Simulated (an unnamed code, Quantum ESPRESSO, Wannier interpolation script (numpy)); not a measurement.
## ZrIr: spin Hall conductivity from Wannier functions

How well does ZrIr turn a charge current into a spin current?

Program: the unnamed code. Level of theory: PBE, plane waves, spinors with spin–orbit coupling; Wannier interpolation. Results are calculated unless marked as measured.

### 1. Starting point

Symmetry: P4/mmm, No. 123, tetragonal system. Conventional cell: a = 3.136 Å, b = 3.136 Å, c = 3.663 Å, α = 90.00°, β = 90.00°, γ = 90.00°. Nearest to Zr lie 8 Ir at 2.88 Å and 4 Zr at 3.14 Å. Ir has 8 Zr at 2.88 Å and 4 Ir at 3.14 Å nearest. Farther neighbours are not listed.

Coordinates:

```cif
data_structure
_symmetry_space_group_name_H-M 'P 1'
_symmetry_Int_Tables_number 1
_cell_length_a 3.1361
_cell_length_b 3.1361
_cell_length_c 3.6631
_cell_angle_alpha 90.000
_cell_angle_beta 90.000
_cell_angle_gamma 90.000
_cell_volume 36.03
loop_
_atom_site_label
_atom_site_type_symbol
_atom_site_fract_x
_atom_site_fract_y
_atom_site_fract_z
_atom_site_occupancy
Zr1 Zr 0.50000 0.50000 0.50000 1
Ir2 Ir 0.00000 0.00000 0.00000 1
```

The cell is taken from the Materials Project. The cell comes from a database of computed structures and need not be a phase that has been made.

### 2. SCF on spinors

Without spin–orbit coupling the spin Hall conductivity of a non-magnetic crystal vanishes, so the run uses two-component states. It also sets the energy scale for the windows of the Wannier step. A path through the zone is solved too, as a test for the model.

File input.yaml:

```yaml
crystal:
  lattice:
    - [3.136106, 0.0, 0.0]
    - [0.0, 3.136106, 0.0]
    - [0.0, 0.0, 3.663068]
  atoms:
    - { symbol: Zr, position: [0.5, 0.5, 0.5] }
    - { symbol: Ir, position: [0.0, 0.0, 0.0] }
kpoints:
  mp_grid: { grid: [7, 7, 6] }
  band_path:
    path:
      - [0.0, 0.0, 0.0]
      - [0.0, 0.5, 0.0]
      - [0.5, 0.5, 0.0]
      - [0.0, 0.0, 0.0]
      - [0.0, 0.0, 0.5]
      - [0.0, 0.5, 0.5]
    npoints: 15
scf:
  occupations: { method: fermi_dirac, width: 0.05 }
  n_extra_bands: 25
  max_iter: 120
hamiltonian:
  xc: pbe
  pseudopotentials: { kind: nc_fr }
magnetization:
  noncollinear: true
  spin_orbit: true
basis:
  ecutwfc: 740.0
output:
  write_bands: true
  eigenvalues: true
checkpoint:
  write: ck
```

The run is started by

```
> dft run input.yaml --threads 2 --pin off --max-ram 6144MiB --backend cpu --events-out ev --progress --plain --runs-dir out
```

Numbers of over 12 decimals in the logs are rounded to 6 here.

Output:

```text
Warning: basis.ecutwfc = 740 eV is below the records' recommended 925.187132 eV, and the density's cutoff is lower with it unless basis.ecutrho_ratio is high enough to keep the records' density cutoff: compare with a run at a higher cutoff
scf.n_extra_bands = 25 over 29 filled bands (N_el = 29.0): the run solves 54 bands
Engine: dft, aarch64-unknown-linux-gnu
Pseudopotentials: kind: nc_fr
Pseudopotential: Zr, nc_fr, valence charge 12, recommended cutoff 897.975746 eV (normal), Zr.nc_fr.paw (PseudoDojo's, or run here from an input of PseudoDojo's: the run reads no file of this project's for it)
Pseudopotential: Ir, nc_fr, valence charge 17, recommended cutoff 925.187132 eV (normal), Ir.nc_fr.paw (PseudoDojo's, or run here from an input of PseudoDojo's: the run reads no file of this project's for it)
Functional definition: PBE
  parameter kappa = 0.804
  parameter beta = 0.066725
  exchange = pbe_x(kappa = kappa, mu = beta*pi^2/3)
  correlation = pbe_c(beta = beta)
non-collinear run that drives no moment, with spin-orbit: no starting moment large enough to seed its density (crystal.atoms[].spin), no starting occupations that ask for one, no magnetisation constraint and no magnetic field, so the semilocal B_xc is pinned to zero
Crystal: 2 atoms, lattice volume = 36.027 Å³
Basis set: ecut = 740 eV, 1641 PW (Γ)
Bands: 54, of which v1, the nominal top of the filled ones, is band 29 counted from 1 (28 counted from 0)
Symmetry: 16 space group operations + 16 with time reversal
Magnetic group: BNS 123.340 (UNI 1000), of the structure as read, at distance tolerance 3.3e-5 Å
k-points: 40 of 294
Projection manifold: j_resolved (fully-relativistic pseudo-atomic orbitals)
Non-local potential: Zr, projectors of the file, l = 0: 2, l = 1: 4, l = 2: 4
Non-local potential: Ir, projectors of the file, l = 0: 2, l = 1: 4, l = 2: 4, l = 3: 4
Initial density: superposition of atomic densities (chi_scale 0.1, normalization cell, long waves kept (reshape's long-wave potential 0.00 eV rms))
Initial wavefunctions: pseudopotential atomic-orbital guess
Functional: x = pbe(κ = 0.804, μ = 0.219515), c = pbe(β = 0.066725)
SCF iter   1: F=—  HF=-4519.436082 eV  |F-HF|=—  |Δ(HF+E_count)|=         —  Δρ=1.29e-1  dr2=1.03e1  dr2_m=0.00e0 (ungated)  ethr=3.10e-3  |M|=0.00e0 ∫|m|=0.00e0 μB  |m|>n=0.0e0 m-floor=0.0e0 τ_xc=0.0e0  β_m=0.30  ⟨swp⟩=10.3  Hψ=7451  notcnv=0  defer=202
preconditioner: auto → none  [metal: Δε(μ)=0.052 eV  Ē_g=11.989 eV  σ=0.050 eV  W_gap=0.25  n_scr=6 (ndim 8)  ℏωp=22.3 eV  f_vac=0.000  D(μ)=2.62/eV (n_scr^D=28)  sad-step TF]
SCF iter   2: F=—  HF=-4518.137102 eV  |F-HF|=—  |Δ(HF+E_count)|=    1.30e0  Δρ=3.86e-2  dr2=6.32e-1  dr2_m=0.00e0 (ungated)  ethr=3.10e-3  |M|=0.00e0 ∫|m|=0.00e0 μB  |m|>n=0.0e0 m-floor=0.0e0 τ_xc=0.0e0  β_m=0.35  ⟨swp⟩=3.1  Hψ=1835  notcnv=0  defer=620
SCF iter   3: F=—  HF=-4518.039728 eV  |F-HF|=—  |Δ(HF+E_count)|=   9.74e-2  Δρ=1.37e-2  dr2=4.25e-2  dr2_m=0.00e0 (ungated)  ethr=2.18e-3  |M|=0.00e0 ∫|m|=0.00e0 μB  |m|>n=0.0e0 m-floor=0.0e0 τ_xc=0.0e0  β_m=0.45  ⟨swp⟩=2.8  Hψ=1064  notcnv=0  defer=620
SCF iter   4: F=—  HF=-4518.037560 eV  |F-HF|=—  |Δ(HF+E_count)|=   2.17e-3  Δρ=4.14e-3  dr2=2.09e-3  dr2_m=0.00e0 (ungated)  ethr=1.47e-4  |M|=0.00e0 ∫|m|=0.00e0 μB  |m|>n=0.0e0 m-floor=0.0e0 τ_xc=0.0e0  β_m=0.61  ⟨swp⟩=3.3  Hψ=1757  notcnv=0  defer=616
SCF iter   5: F=—  HF=-4518.037998 eV  |F-HF|=—  |Δ(HF+E_count)|=   4.38e-4  Δρ=9.58e-4  dr2=5.29e-4  dr2_m=0.00e0 (ungated)  ethr=7.21e-6  |M|=0.00e0 ∫|m|=0.00e0 μB  |m|>n=0.0e0 m-floor=0.0e0 τ_xc=0.0e0  β_m=0.57  ⟨swp⟩=2.5  Hψ=1351  notcnv=0  defer=616
SCF iter   6: F=—  HF=-4518.037931 eV  |F-HF|=—  |Δ(HF+E_count)|=   6.69e-5  Δρ=1.97e-4  dr2=1.64e-5  dr2_m=0.00e0 (ungated)  ethr=1.82e-6  |M|=0.00e0 ∫|m|=0.00e0 μB  |m|>n=0.0e0 m-floor=0.0e0 τ_xc=0.0e0  β_m=0.78  ⟨swp⟩=1.9  Hψ=1038  notcnv=0  defer=616
SCF iter   7: F=—  HF=-4518.037926 eV  |F-HF|=—  |Δ(HF+E_count)|=   4.59e-6  Δρ=2.47e-5  dr2=1.00e-7  dr2_m=0.00e0 (ungated)  ethr=3.45e-10  |M|=0.00e0 ∫|m|=0.00e0 μB  |m|>n=0.0e0 m-floor=0.0e0 τ_xc=0.0e0  β_m=0.80  ⟨swp⟩=12.0  Hψ=7550  notcnv=0
SCF iter   8: F=-4518.037926 eV  HF=-4518.037926 eV  |F-HF|=1.13e-8  |Δ(HF+E_count)|=   9.73e-9  Δρ=5.68e-6  dr2=1.35e-8  dr2_m=0.00e0 (ungated)  ethr=3.45e-10  |M|=0.00e0 ∫|m|=0.00e0 μB  |m|>n=0.0e0 m-floor=0.0e0 τ_xc=0.0e0  ⟨swp⟩=3.0  Hψ=2005  notcnv=0
SCF 1 converged in 8 iterations: F = -4518.037926 eV  dr2 = 1.35e-8
NSCF: frozen V_eff on 76 k-points
SCF converged after 8 iterations
Magnetization: |M| = 0.0000 μB,  M = (+0.0000, +0.0000, +0.0000) μB
Absolute magnetization: 0.0000 μB (∫|m|)
  site 0: m = (+0.0000, +0.0000, +0.0000) μB, |m| = 0.0000 μB  (R = 1.19 Å)
  site 1: m = (+0.0000, +0.0000, +0.0000) μB, |m| = 0.0000 μB  (R = 1.19 Å)
Free energy (F): -4518.037926 eV
Harris-Foulkes:  -4518.037926 eV  (|F-HF|=1.13e-8)
Internal energy: -4518.016156 eV  (E = F + TS)
E sigma→0 (E₀):  -4518.027041 eV
Entropy (-TS):   -0.021770 eV (-10.885 meV/atom)
Fermi energy:    19.335199 eV
--- Per-component energies (eV) ---
  E_band       = -226.370044
  E_kinetic    = 1269.235197
  E_local      = -2511.042589  (includes V_loc(G=0)·N_el)
  E_nonlocal   = 300.193872
  E_hartree    = 682.794883
  E_xc         = -869.539464
  E_vxc        = -650.341929  (∫ρ·V_xc dr)
  E_ewald      = -3389.658054
  E_smearing   = -0.021770  (= −TS)
  E_closure    = -0.000000  (closes the sum)
  Σ components = -4518.037926   (vs F -4518.037926, Δ=0.00e0)
--- Band table (eV; the first three rows and the last of 40) ---
  k-point 0: bands = [... 25 lower, 16.9514, 17.8969, 17.8969, 19.7992, 19.7992, 21.3834, 21.3834, 23.8111, ... 21 higher]
  k-point 1: bands = [... 25 lower, 17.0428, 17.9772, 17.9772, 19.3432, 19.3432, 20.9401, 20.9401, 22.6596, ... 21 higher]
  k-point 2: bands = [... 25 lower, 17.2773, 18.1277, 18.1277, 18.4286, 18.4286, 19.3095, 19.3095, 21.3278, ... 21 higher]
  k-point 39: bands = [... 25 lower, 17.0599, 17.1868, 17.1868, 18.2845, 18.2845, 19.5357, 19.5357, 23.1600, ... 21 higher]
```

Run time: 31 s. Hardware: 2 threads of Arm Neoverse V2, shared host; peak memory 0.54 GiB; 61 s of CPU time.

Read from the output:

```
Fermi energy : 19.34 eV
```

The run, held to time reversal, converged; its Fermi energy lies at 19.34 eV on this program's zero.

The cutoff lies under the one recommended for these potentials, to save time; total energies need not be converged at it.

### 3. Wannier functions

Hall sums need up to millions of k-points, far too many to solve directly. Wannier functions carry the Hamiltonian from a coarse mesh to any point. States in the frozen window are kept exactly on the mesh, and the wide outer window gives the s and p orbitals states to project on.

Trial orbitals: Zr 5s, Zr 5p, Zr 4d, Ir 6s, Ir 6p and Ir 5d (36 spinor functions). The windows are counted from the Fermi energy of the run before: outer to 36.2 eV above it, frozen to 3.0 eV.

input.yaml, the sections that differ from step 2:

```yaml
kpoints:
  mp_grid: { grid: [7, 7, 6] }
checkpoint:
  read: ck
  post_process_only: true
output:
  wannier:
    kmesh: [5, 5, 4]
    projections:
      - { species: Zr, l: s, shell: 5 }
      - { species: Zr, l: p, shell: 5 }
      - { species: Zr, l: d, shell: 4 }
      - { species: Ir, l: s, shell: 6 }
      - { species: Ir, l: p, shell: 6 }
      - { species: Ir, l: d, shell: 5 }
    seedname: w
    disentanglement: { window: [11.13, 55.54], frozen_window: [11.13, 22.34] }
# crystal, scf, hamiltonian, magnetization, basis: as in step 2
```

Output:

```text
[...]
Zr: the file doesn't list 5p, so it is added from the neutral free atom
Ir: the file doesn't list 6p, so it is added from the neutral free atom
[...]
Crystal: 2 atoms, lattice volume = 36.027 Å³
Basis set: ecut = 740 eV, 1641 PW (Γ)
Bands: 54, of which v1, the nominal top of the filled ones, is band 29 counted from 1 (28 counted from 0)
[... 1 set-up line left out ...]
[...]
k-points: 40 of 294
Projection manifold: j_resolved (fully-relativistic pseudo-atomic orbitals)
[...]
Stability of the state it starts from, as read at its close in the noncollinear treatment: not read negative (Ritz values of 1 − χ₀K, real part plus size of imaginary part, from 0.98 to 1.1, by its mixing steps under the symmetry group of the SCF that read it)
[...]
NSCF: frozen V_eff on 40 k-points
SCF 1: post-processed at a frozen density
[...]
WARN: eigensolver did not converge (k=8): 2 band(s) unlocked after 20 sweeps at ethr=2.68e-12 eV (storage-precision floor; scheduled 1.00e-12 eV) (lowest unlocked band 52, counted from 0; max residual 1.96e-5 eV among the unlocked bands, 1.96e-5 eV over every band; other slots of this pass that fall short are told together in one closing line; warning suppressed until the next SCF loop or pass starts)
WARN: eigensolver did not converge in 4 slots of this pass, the one above among them; of largest residual over every band (k=10): 2 band(s) unlocked (lowest unlocked band 52, counted from 0; max residual 2.01e-4 eV among the unlocked bands, 2.01e-4 eV over every band); of lowest unlocked band (k=8): band 52
the Wannier pass solved 21 of the 100 points of its mesh, and has the states at the others by symmetry: states obtained by the crystal's operations at points that were solved too leave a residual of 6.92e-13 eV (read by the count's bands and the next), within 6.67e-6 eV
[...]
post-processed at a frozen density (a non-self-consistent diagonalisation pass)
Frozen density: held to its close (this run's Kohn–Sham map moves it by 1.010 times the closing residual that it is held to, a close tighter than 2.5e-8 e/Å³ being held as that figure; up to 4 times is held)
Magnetization: |M| = 0.0000 μB,  M = (+0.0000, +0.0000, +0.0000) μB
Absolute magnetization: 0.0000 μB (∫|m|)
  site 0: m = (+0.0000, +0.0000, +0.0000) μB, |m| = 0.0000 μB  (R = 1.19 Å)
  site 1: m = (+0.0000, +0.0000, +0.0000) μB, |m| = 0.0000 μB  (R = 1.19 Å)
Free energy (F): -4518.037926 eV
[...]
Internal energy: -4518.016156 eV  (E = F + TS)
E sigma→0 (E₀):  -4518.027041 eV
Entropy (-TS):   -0.021770 eV (-10.885 meV/atom)
Fermi energy:    19.335199 eV
[...]
--- Band table (eV; the first three rows and the last of 40) ---
  k-point 0: bands = [... 25 lower, 16.9514, 17.8969, 17.8969, 19.7992, 19.7992, 21.3834, 21.3834, 23.8111, ... 21 higher]
  k-point 1: bands = [... 25 lower, 17.0428, 17.9772, 17.9772, 19.3432, 19.3432, 20.9401, 20.9401, 22.6596, ... 21 higher]
  k-point 2: bands = [... 25 lower, 17.2773, 18.1277, 18.1277, 18.4286, 18.4286, 19.3095, 19.3095, 21.3278, ... 21 higher]
  k-point 39: bands = [... 25 lower, 17.0599, 17.1868, 17.1868, 18.2845, 18.2845, 19.5357, 19.5357, 23.1600, ... 21 higher]
```

The job ended after 84 s (2 threads; peak memory 1.1 GiB).

The run warns that some states missed the solver's threshold; the test on the path below shows whether that reached the model.

The run wrote the overlaps, projections and energies for the next step.

### 4. Berry-phase sums

The spin Berry curvature peaks sharply where spin–orbit coupling splits states near the Fermi energy, so the sum is repeated on finer meshes, and a temperature smooths the occupation step.

A script picks the subspace from the projections, lowers the spread by a short descent, and takes spin and orbital operators from the orthonormalised projections. Pairs of states closer than 0.02 eV are damped in the spin and orbital sums (the key broadening serves the optics alone). Meshes are rounded to multiples of the Wannier mesh, and the results are averaged over the point group, which imposes its zeros and equalities. The tops of the windows are set anew from the energies on the Wannier mesh. 

File berry.in:

```
seed = w
model = projections
fermi_energy = 19.33520
temperature = 100
threads = 2
electrons = 13
meshes = 20 20 16  45 45 36  70 70 56
reduce_mesh = true
outer_window = 11.13 55.40
frozen_window = 11.13 22.34
subspace_iterations = 15
spread_steps = 150
start = atomic
broadening = 0.1
bands_file = bands.tsv
path = 0 0 0  0 0.5 0  0.5 0.5 0  0 0 0  0 0 0.5  0 0.5 0.5
check_window = 1.5
```

The run is started by

```
> python berry.py berry.in
```

Output:

```text
Wannier interpolation of Berry-phase quantities

 bands 88, functions 36, k-points 100 (5 5 4), neighbours 6
 states in the outer window: 64 to 70; frozen: 16 to 22
 subspace: Omega_I = 35.7795 A^2 after 15 iterations; least singular value of the projections 4.59e-02; spread descent 150 steps; share on the trial orbitals 0.9848
 total spread 43.5924 A^2
   n      centre (A)                     spread (A^2)
   1    1.5827    2.4118    1.8315     1.4717
   2    0.7233    1.5572    1.8316     1.4708
   3    1.5679    1.5679    2.7756     1.3453
   4    1.5680    1.5681    0.8880     1.3456
   5    0.7260    1.5853    1.8313     1.4703
   6    2.4123    1.5803    1.8316     1.4701
[...]
sums are averaged over 32 operations of the point group (16 with time reversal)
 Fermi level of the model for 13 electrons at 100 K: 19.3543 eV (+19 meV from the typed one)

 bands on the path within 1.5 eV of the Fermi level: miss against the run's own, r.m.s. 10.7 meV, largest 47 meV (766 levels)
 model ready after 26 s

 anomalous Hall conductivity at the Fermi level (S/cm)
   mesh            T = 0: yz          zx          xy    |  T: yz          zx          xy       seconds   points summed
   20   20   16          0.0         0.0         0.0  |         0.0         0.0         0.0       8.0      6400
   45   45   36          0.0         0.0         0.0  |         0.0         0.0         0.0       9.4      7500
   70   70   56          0.0         0.0         0.0  |         0.0         0.0         0.0      35.1     28800
 mesh 20 20 16: spin Hall z:xy x:yz y:zx     292.6     296.3     281.1; orbital    3455.4    3805.0    3887.5; Nernst   0.000   0.000   0.000
 mesh 45 45 36: spin Hall z:xy x:yz y:zx     325.8     243.8     272.3; orbital    3350.4    3615.4    3802.1; Nernst   0.000   0.000   0.000
 mesh 70 70 56: spin Hall z:xy x:yz y:zx     329.8     262.0     283.3; orbital    3409.0    3674.1    3855.4; Nernst   0.000   0.000   0.000
 largest part removed by the averaging on the shifted mesh 20 20 16 (noise of model and mesh): ahc 1, shc 123, ohc 328

 at the Fermi level, T = 100 K: states below 12.996, density of states 2.167 /eV a cell
[...]
plasma energies xx yy zz (eV):    5.690    5.690    6.557
[...]
spin Hall conductivity ((hbar/e) S/cm); rows current, columns field
   x         0.0        0.0        0.0
             0.0        0.0      262.0
             0.0     -283.3        0.0
   y         0.0        0.0     -262.0
             0.0        0.0        0.0
           283.3        0.0        0.0
   z         0.0      329.8        0.0
          -329.8        0.0        0.0
             0.0        0.0        0.0
 orbital (atom-centred) Hall conductivity ((hbar/e) S/cm); rows current, columns field
   x         0.0        0.0        0.0
             0.0        0.0     3674.1
             0.0    -3855.4        0.0
   y         0.0        0.0    -3674.1
             0.0        0.0        0.0
          3855.4        0.0        0.0
   z         0.0     3409.0        0.0
         -3409.0        0.0        0.0
             0.0        0.0        0.0
[...]
done after 78 s
```

Run time: 79 s. Hardware: 2 threads; peak memory 0.45 GiB.

The model follows the run's bands within 1.5 eV of the Fermi energy to 11 meV r.m.s. and 47 meV at worst, inside the 50 and 400 meV that were set as limits.

Wannier model against the run's bands. Electronic bands along the path, in eV, zero at the Fermi level of the self-consistent run; # counts the bands kept:

```tsv
point	#9	#10	#11	#12	#13	#14	#15	#16
Γ	-2.38	-2.38	-1.44	-1.44	0.46	0.46	2.05	2.05
0.47 of the way	-2.26	-2.26	-1.69	-1.69	0.35	0.35	1.16	1.16
X	-2.27	-2.27	-1.49	-1.49	-1.00	-1.00	-0.49	-0.49
0.53 of the way	-2.71	-2.71	-0.63	-0.63	0.43	0.43	1.63	1.63
M	-0.14	-0.14	0.74	0.74	1.07	1.07	1.85	1.85
0.47 of the way	-2.80	-2.80	-2.26	-2.26	1.11	1.11	1.44	1.44
Γ	-2.38	-2.38	-1.44	-1.44	0.46	0.46	2.05	2.05
0.53 of the way	-2.16	-2.16	-1.26	-1.26	-0.55	-0.55	0.71	0.71
Z	-1.86	-1.86	-1.57	-1.57	-1.07	-1.07	-1.02	-1.02
0.53 of the way	-2.37	-2.37	-1.58	-1.58	-1.20	-1.20	0.41	0.41
R	-1.62	-1.62	0.12	0.12	0.19	0.19	0.93	0.93
```

The same for DFT:

```tsv
point	#9	#10	#11	#12	#13	#14	#15	#16
Γ	-2.38	-2.38	-1.44	-1.44	0.46	0.46	2.05	2.05
X	-2.26	-2.26	-1.49	-1.49	-1.00	-1.00	-0.47	-0.47
M	-0.13	-0.13	0.77	0.77	1.04	1.04	1.80	1.80
Γ	-2.38	-2.38	-1.44	-1.44	0.46	0.46	2.05	2.05
Z	-1.86	-1.86	-1.57	-1.57	-1.07	-1.07	-1.02	-1.02
R	-1.63	-1.63	0.14	0.14	0.16	0.16	0.92	0.92
```

On the meshes from coarse to fine the spin Hall component z:xy at 100 K reads 293, 326 and 330 (hbar/e) S/cm. The last step changes it by about 1 %.

T = 100 K, mesh [70, 70, 56]. Spin Hall conductivity against shift of the Fermi energy, zero at the neutral filling; values in (hbar/e) S/cm:

```tsv
shift of the Fermi energy (eV)	z:xy	x:yz	y:zx
-1.50	294	1025	1187
-1.35	271	1033	1169
-1.20	178	753	888
-1.05	341	573	662
-0.95	310	472	541
-0.80	261	401	455
-0.65	229	362	406
-0.50	213	341	376
-0.35	223	330	354
-0.20	266	327	328
-0.05	312	290	308
0.00	330	262	283
0.05	346	203	244
0.20	304	-21.9	87.7
0.35	480	-42.1	88.7
0.50	787	47.5	214
0.65	679	69.2	200
0.80	555	161	212
0.95	486	179	230
1.05	492	43	186
1.20	599	27.2	101
1.35	640	222	311
1.50	446	183	254
```

### 5. By hand

The volume an atom is 18.01 Å³, and its cube root, d = 2.62 Å, serves as a length scale. One conductance quantum over that length gives (e²/h)/d = 3.874×10⁻⁵ S / 2.62×10⁻⁸ cm = 1479 S/cm. The computed 330 (ħ/e) × S/cm is 0.22 of that. For a sample with a resistivity of 50 μΩ cm (σ = 2×10⁴ S/cm, a value assumed for the example) the spin Hall angle, θ = (2e/ħ) σ_s/σ, would be 2 × 330/20000 = 3.3 %; authors who leave out the factor 2 quote half of that.

### 6. What came out

```json
{
  "spin Hall conductivity z:xy (spin:current,field) at 100 K": "330 (hbar/e) S/cm",
  "Wannier functions": "36, miss along the path 11 meV r.m.s. near the Fermi energy"
}
```

In words: The spin Hall conductivity z:xy is 330 (hbar/e) S/cm. Within ±1.0 eV this spin Hall component is largest in size, about 890, with the Fermi energy shifted by 0.45 eV; away from zero shift the mesh wasn't checked. Along the transition series the intrinsic spin Hall conductivity tends to be negative up to about seven s and d electrons an atom and positive beyond, following the sign of L·S. This crystal has 6.5, near the change of sign. Only the intrinsic part is computed; wherever there are carriers, scattering adds side-jump and skew parts of either sign. The cell comes from a database of computed structures and need not be a phase that has been made.

[Logs and program files are shortened in this print: banners, set-up blocks, solver, clock and traceback lines can be left out without a mark of their own.]

[Logs are printed without paths, hosts, clocks, repeated set-up lines and the standing remarks that a program may print on its own settings, such as how far it seeks lower states.]

[Hosts, paths, dates, database ids (printed as entryN), source tags and the programs' standing remarks are cut or masked in the printed files.]

[Where a cell is said to come from a database of computed structures, the database is the Materials Project.]

[Lattice constants of own cells that a recipe calls measured were typed without a cited source.]

[This study's Quantum ESPRESSO runs used version 7.5.]
